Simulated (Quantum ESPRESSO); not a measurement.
**ZnSe (Stilleite): phonons by level of theory**

How much do the vibrations of ZnSe (Stilleite) move from one level of theory to another?

Program: Quantum ESPRESSO 7.5. Level of theory: DFT LDA, scalar-relativistic, plane waves, JTH PAW pseudopotentials. Results are calculated unless marked as measured.

The experiments to compare with:

“Phonon-based partition of (ZnSe-like) semiconductor mixed crystals on approach to their pressure-induced structural transition” (2020, arxiv:2008.07187) quotes from earlier work for ZnSe, zincblende (pure ZnSe, earlier work): Raman mode (TO) about 207 cm⁻¹ [Literature Raman frequency quoted as a normalising parameter in the cross-section model].

## (1) Starting point

It takes space group F-43m (No. 216, cubic). The conventional cell has a = 5.668 Å, b = 5.668 Å, c = 5.668 Å, α = 90.00°, β = 90.00°, γ = 90.00°. Nearest to Zn lie 4 Se at 2.45 Å. Se has 4 Zn at 2.45 Å nearest. Farther neighbours and most contacts between anions are not listed.

## (2) A probe with smearing

A cheap run with smearing and empty bands tells whether the crystal has a gap, which decides between fixed occupations and smearing later on.

Input file probe.in:

```
 &control
    calculation='scf',
    prefix='x',
    outdir='./tmp',
    pseudo_dir='./pseudo',
    tprnfor=.true.,
    tstress=.true.,
    verbosity='high',
 /
 &system
    ibrav=2,
    celldm(1)=10.71021178,
    nat=2,
    ntyp=2,
    ecutwfc=50.0,
    ecutrho=250.0,
    occupations='smearing',
    smearing='gaussian',
    degauss=0.01,
 /
 &electrons
    conv_thr=1.0d-07,
    mixing_beta=0.7,
    electron_maxstep=100,
 /
ATOMIC_SPECIES
 Zn     65.3800  Zn.upf
 Se     78.9710  Se.upf
ATOMIC_POSITIONS crystal
 Zn     0.000000000   0.000000000   0.000000000
 Se     0.250000000   0.250000000   0.250000000
K_POINTS automatic
 6 6 6 0 0 0
```

Command:

```console
$ OMP_NUM_THREADS=1 mpirun -n 4 pw.x -nk 4 -in probe.in > probe.out
```

The log of the run:

```text
[banners, grids, parts of the stress and lines that vanish by symmetry left out]
Program PWSCF v.7.5
     file Zn.upf: wavefunction(s)  0S 0P 0P 3D 0D renormalized
     file Se.upf: wavefunction(s)  0S 4P 0P renormalized
[...]
kinetic-energy cutoff     =      50.0000  Ry
     charge density cutoff     =     250.0000  Ry
     scf convergence threshold =      1.0E-07
[...]
Exchange-correlation= SLA PW NOGX NOGC
                           (   1   4   0   0   0   0   0)
[...]
24 Sym. Ops. (no inversion) found
[...]
(     0          1          0      )
                  (     0          0          1      )
[...]
(  0.0000000  1.0000000  0.0000000 )
                  (  0.0000000  0.0000000  1.0000000 )
[...]
(     1          0         -1      )
                  (     0          0         -1      )
[...]
(  0.0000000  1.0000000  0.0000000 )
[...]
(    -1          0          1      )
                  (    -1          0          0      )
[...]
(  0.0000000  0.0000000  1.0000000 )
                  (  0.0000000 -1.0000000  0.0000000 )
[...]
number of k points=    16  Gaussian smearing, width (Ry)=  0.0100
[...]
End of self-consistent calculation
[...]
the Fermi energy is     6.2770 ev
!    total energy              =    -421.49787753 Ry
[...]
convergence has been achieved in   7 iterations
[...]
atom    1 type  1   force =     0.00000000    0.00000000    0.00000000
     atom    2 type  2   force =     0.00000000    0.00000000    0.00000000
[...]
Total force =     0.000000     Total SCF correction =     0.000000
[...]
total   stress  (Ry/bohr**3)                   (kbar)     P=      -24.33
[...]
XML data file, charge density, pseudopotentials, collected wavefunctions

   JOB DONE.
```

Run time: 3.8 s. Hardware: 4 MPI ranks of Intel Xeon at 2.60GHz (Ice Lake), shared host.

Read from the output:

| Property | Result |
| --- | --- |
| volume per atom | 22.76 Å³ |
| pressure | -2.433 GPa |
| gap on the k-mesh | 1.032 eV |

A gap of 1.0 eV opens on this mesh, so the crystal is taken as an insulator; the start stands at -2.4 GPa.

## (3) Relaxing the cell and atoms

The relaxation runs at a cutoff a fifth above that of the response, since stress converges more slowly with the basis than frequencies do. Forces and stress are brought to rest with tight thresholds.

Input file relax.in:

```
 &control
    calculation='vc-relax',
    prefix='x',
    outdir='./tmp',
    pseudo_dir='./pseudo',
    tprnfor=.true.,
    tstress=.true.,
    forc_conv_thr=2.0d-05,
    etot_conv_thr=1.0d-07,
    nstep=40,
 /
 &system
    ibrav=2,
    celldm(1)=10.71021178,
    nat=2,
    ntyp=2,
    ecutwfc=60,
    ecutrho=300.0,
    occupations='fixed',
    nbnd=11,
 /
 &electrons
    conv_thr=1.0d-11,
    mixing_beta=0.7,
    electron_maxstep=100,
 /
 &ions
 /
 &cell
    press_conv_thr=0.2,
 /
ATOMIC_SPECIES
 Zn     65.3800  Zn.upf
 Se     78.9710  Se.upf
ATOMIC_POSITIONS crystal
 Zn     0.000000000   0.000000000   0.000000000
 Se     0.250000000   0.250000000   0.250000000
K_POINTS automatic
 8 8 8 0 0 0
```

Command:

```console
$ OMP_NUM_THREADS=1 mpirun -n 4 pw.x -nk 4 -in relax.in > relax.out
```

The log of the run:

```text
[banners, grids, parts of the stress and lines that vanish by symmetry left out]
[banner, memory and clock lines left out]
Program PWSCF v.7.5

[...]
kinetic-energy cutoff     =      60.0000  Ry
     charge density cutoff     =     300.0000  Ry
     scf convergence threshold =      1.0E-11
[...]
energy convergence thresh.=      1.0E-07
     force convergence thresh. =      2.0E-05
     press convergence thresh. =      2.0E-01
     Exchange-correlation= SLA PW NOGX NOGC
                           (   1   4   0   0   0   0   0)
[...]
24 Sym. Ops. (no inversion) found
[...]
number of k points=    29
[...]
End of self-consistent calculation
[...]
highest occupied, lowest unoccupied level (ev):     5.7480    6.7825
!    total energy              =    -421.49846596 Ry
[...]
convergence has been achieved in  11 iterations
[...]
atom    1 type  1   force =     0.00000000    0.00000000   -0.00000000
     atom    2 type  2   force =     0.00000000   -0.00000000    0.00000000
     Total force =     0.000000     Total SCF correction =     0.000000
[...]
total   stress  (Ry/bohr**3)                   (kbar)     P=      -34.56
[...]
number of bfgs steps    =   0
[...]
CELL_PARAMETERS (alat= 10.71021178)
[...]
ATOMIC_POSITIONS (crystal)
Zn              -0.0000000000        0.0000000000        0.0000000000
Se               0.2500000000        0.2500000000        0.2500000000
[...]
New effective cutoffs (rho, wfc):  302.27   60.70
[...]
End of self-consistent calculation
[...]
highest occupied, lowest unoccupied level (ev):     5.9798    7.0856
!    total energy              =    -421.49954634 Ry
[...]
convergence has been achieved in  25 iterations
[...]
atom    1 type  1   force =    -0.00000000   -0.00000000    0.00000000
     atom    2 type  2   force =    -0.00000000   -0.00000000    0.00000000
     Total force =     0.000000     Total SCF correction =     0.000000
[...]
total   stress  (Ry/bohr**3)                   (kbar)     P=      -24.42
[...]
number of bfgs steps    =   1
[...]
CELL_PARAMETERS (alat= 10.71021178)
[...]
ATOMIC_POSITIONS (crystal)
Zn               0.0000000000       -0.0000000000       -0.0000000000
Se               0.2500000000        0.2500000000        0.2500000000
[...]
New effective cutoffs (rho, wfc):  307.70   61.79
[...]
End of self-consistent calculation
[...]
highest occupied, lowest unoccupied level (ev):     6.3393    7.5547
!    total energy              =    -421.50040273 Ry
[...]
convergence has been achieved in  28 iterations
[...]
atom    1 type  1   force =     0.00000000    0.00000000    0.00000000
     atom    2 type  2   force =     0.00000000    0.00000000    0.00000000
     Total force =     0.000000     Total SCF correction =     0.000000
[...]
total   stress  (Ry/bohr**3)                   (kbar)     P=       -6.96
[...]
number of bfgs steps    =   2
[...]
CELL_PARAMETERS (alat= 10.71021178)
[...]
ATOMIC_POSITIONS (crystal)
[...]
New effective cutoffs (rho, wfc):  309.86   62.23
[...]
End of self-consistent calculation
[...]
highest occupied, lowest unoccupied level (ev):     6.4830    7.7420
!    total energy              =    -421.50047094 Ry
[...]
convergence has been achieved in  28 iterations
[...]
atom    1 type  1   force =     0.00000000    0.00000000   -0.00000000
     atom    2 type  2   force =     0.00000000    0.00000000    0.00000000
     Total force =     0.000000     Total SCF correction =     0.000000
[...]
total   stress  (Ry/bohr**3)                   (kbar)     P=        0.45
[...]
number of bfgs steps    =   3
[...]
CELL_PARAMETERS (alat= 10.71021178)
[...]
ATOMIC_POSITIONS (crystal)
[...]
New effective cutoffs (rho, wfc):  309.72   62.20
[...]
End of self-consistent calculation
[...]
highest occupied, lowest unoccupied level (ev):     6.4742    7.7307
!    total energy              =    -421.50047122 Ry
[...]
convergence has been achieved in  27 iterations
[...]
atom    1 type  1   force =    -0.00000000   -0.00000000   -0.00000000
     atom    2 type  2   force =    -0.00000000   -0.00000000   -0.00000000
     Total force =     0.000000     Total SCF correction =     0.000000
[...]
total   stress  (Ry/bohr**3)                   (kbar)     P=       -0.02
[...]
number of bfgs steps    =   4
[...]
small trust_radius: resetting bfgs history
[...]
CELL_PARAMETERS (alat= 10.71021178)
[...]
ATOMIC_POSITIONS (crystal)
[...]
New effective cutoffs (rho, wfc):  309.73   62.20
[...]
End of self-consistent calculation
[...]
highest occupied, lowest unoccupied level (ev):     6.4743    7.7308
!    total energy              =    -421.50047122 Ry
[...]
convergence has been achieved in  17 iterations
[...]
atom    1 type  1   force =     0.00000000   -0.00000000    0.00000000
     atom    2 type  2   force =     0.00000000    0.00000000    0.00000000
     Total force =     0.000000     Total SCF correction =     0.000000
[...]
total   stress  (Ry/bohr**3)                   (kbar)     P=        0.00
[...]
bfgs converged in   6 scf cycles and   5 bfgs steps
[...]
End of BFGS Geometry Optimization
     Final enthalpy           =    -421.5004712215 Ry
     File ./tmp/x.bfgs deleted, as requested
[...]
CELL_PARAMETERS (alat= 10.71021178)
[...]
ATOMIC_POSITIONS (crystal)
Zn              -0.0000000000       -0.0000000000        0.0000000000
Se               0.2500000000        0.2500000000        0.2500000000
[...]
Final scf calculation at the relaxed structure.
[...]
kinetic-energy cutoff     =      60.0000  Ry
     charge density cutoff     =     300.0000  Ry
     scf convergence threshold =      1.0E-13
[...]
press convergence thresh. =      2.0E-01
     Exchange-correlation= SLA PW NOGX NOGC
                           (   1   4   0   0   0   0   0)
[...]
24 Sym. Ops. (no inversion) found
[...]
number of k points=    29
[...]
c_bands:  1 eigenvalues not converged
     c_bands:  1 eigenvalues not converged
     c_bands:  1 eigenvalues not converged
     c_bands:  1 eigenvalues not converged
     c_bands:  1 eigenvalues not converged
[...]
End of self-consistent calculation
[...]
highest occupied, lowest unoccupied level (ev):     6.4744    7.7308
!    total energy              =    -421.50042199 Ry
[...]
convergence has been achieved in  15 iterations
[...]
atom    1 type  1   force =     0.00000000    0.00000000    0.00000000
     atom    2 type  2   force =    -0.00000000   -0.00000000    0.00000000
     Total force =     0.000000     Total SCF correction =     0.000000
[...]
total   stress  (Ry/bohr**3)                   (kbar)     P=       -0.05
[...]
XML data file, charge density, pseudopotentials, collected wavefunctions
```

Run time: 64 s. Hardware: 4 MPI ranks; 4.3 min of CPU time.

Relaxation path:

| step | energy less that of the first step (eV) | largest force (eV/Å) | pressure (GPa) | volume (Å³) |
| --- | --- | --- | --- | --- |
| 1 | 0.0000 | 0.0000 | -3.46 | 45.51 |
| 2 | -0.0147 | 0.0000 | -2.44 | 44.72 |
| 3 | -0.0264 | 0.0000 | -0.70 | 43.54 |
| 4 | -0.0273 | 0.0000 | 0.04 | 43.08 |
| 5 | -0.0273 | 0.0000 | 0.00 | 43.11 |
| 6 | -0.0273 | 0.0000 | 0.00 | 43.11 |
| 7 | -0.0266 | 0.0000 | -0.01 | 43.11 |

| conventional cell, symmetrised | before | after | change |
| --- | --- | --- | --- |
| a (Å) | 5.668 | 5.566 | -1.8 % |
| b (Å) | 5.668 | 5.566 | -1.8 % |
| c (Å) | 5.668 | 5.566 | -1.8 % |
| volume (Å³/atom) | 22.76 | 21.56 | -5.3 % |

The relaxed structure:

```cif
data_structure
_symmetry_space_group_name_H-M 'P 1'
_symmetry_Int_Tables_number 1
_cell_length_a 3.9358
_cell_length_b 3.9358
_cell_length_c 3.9358
_cell_angle_alpha 60.000
_cell_angle_beta 60.000
_cell_angle_gamma 60.000
_cell_volume 43.11
loop_
_atom_site_label
_atom_site_type_symbol
_atom_site_fract_x
_atom_site_fract_y
_atom_site_fract_z
_atom_site_occupancy
Zn1 Zn 0.00000 0.00000 0.00000 1
Se2 Se 0.25000 0.25000 0.25000 1
```

The last row of the table of steps is pw.x's closing run on a basis chosen anew for the final cell, so its energy can jump.

This step gave:

| Quantity | Value |
| --- | --- |
| volume per atom | 21.56 Å³ |
| pressure | -0.005 GPa |
| gap on the k-mesh | 1.256 eV |

The volume changes by -5.3 % from the cell with which this run began.

## (4) Self-consistent run for the response

Perturbation theory inherits every error of the wavefunctions, so the threshold is set near the limit of the arithmetic. With a gap, occupations are fixed, which also allows the response to an electric field.

Input file scf.in:

```
 &control
    calculation='scf',
    prefix='x',
    outdir='./tmp',
    pseudo_dir='./pseudo',
    tprnfor=.true.,
    tstress=.true.,
 /
 &system
    ibrav=2,
    celldm(1)=10.51842125,
    nat=2,
    ntyp=2,
    ecutwfc=50.0,
    ecutrho=250.0,
    occupations='fixed',
    nbnd=11,
 /
 &electrons
    conv_thr=1.0d-12,
    mixing_beta=0.7,
    electron_maxstep=100,
 /
ATOMIC_SPECIES
 Zn     65.3800  Zn.upf
 Se     78.9710  Se.upf
ATOMIC_POSITIONS crystal
 Zn     0.000000000   0.000000000   0.000000000
 Se     0.250000000   0.250000000   0.250000000
K_POINTS automatic
 8 8 8 0 0 0
```

Command:

```console
$ OMP_NUM_THREADS=1 mpirun -n 4 pw.x -nk 4 -in scf.in > scf.out
```

The log of the run:

```text
[banners, grids, parts of the stress and lines that vanish by symmetry left out]
[banner, memory and clock lines left out]
Program PWSCF v.7.5

[...]
kinetic-energy cutoff     =      50.0000  Ry
     charge density cutoff     =     250.0000  Ry
     scf convergence threshold =      1.0E-12
[...]
Exchange-correlation= SLA PW NOGX NOGC
                           (   1   4   0   0   0   0   0)
[...]
24 Sym. Ops. (no inversion) found
[...]
number of k points=    29
[...]
End of self-consistent calculation
[...]
highest occupied, lowest unoccupied level (ev):     6.4743    7.7308
!    total energy              =    -421.50028895 Ry
[...]
convergence has been achieved in  12 iterations
[...]
atom    1 type  1   force =     0.00000000    0.00000000    0.00000000
     atom    2 type  2   force =    -0.00000000    0.00000000   -0.00000000
     Total force =     0.000000     Total SCF correction =     0.000000
[...]
total   stress  (Ry/bohr**3)                   (kbar)     P=        0.36
[...]
XML data file, charge density, pseudopotentials, collected wavefunctions
```

It took 6 s on 4 MPI ranks; 23 s of CPU time.

Read from the output:

* pressure: 0.036 GPa

The cell stands at 0.036 GPa, close enough for phonons.

(Continued in part 2 of 5.)

[Host names and launcher messages were left out of these logs when they were recorded.]

[Logs are printed without paths, hosts, clocks, repeated set-up lines and the standing remarks that a program may print on its own settings, such as how far it seeks lower states.]

[Hosts, paths, dates, database ids (printed as entryN), source tags and the programs' standing remarks are cut or masked in the printed files.]
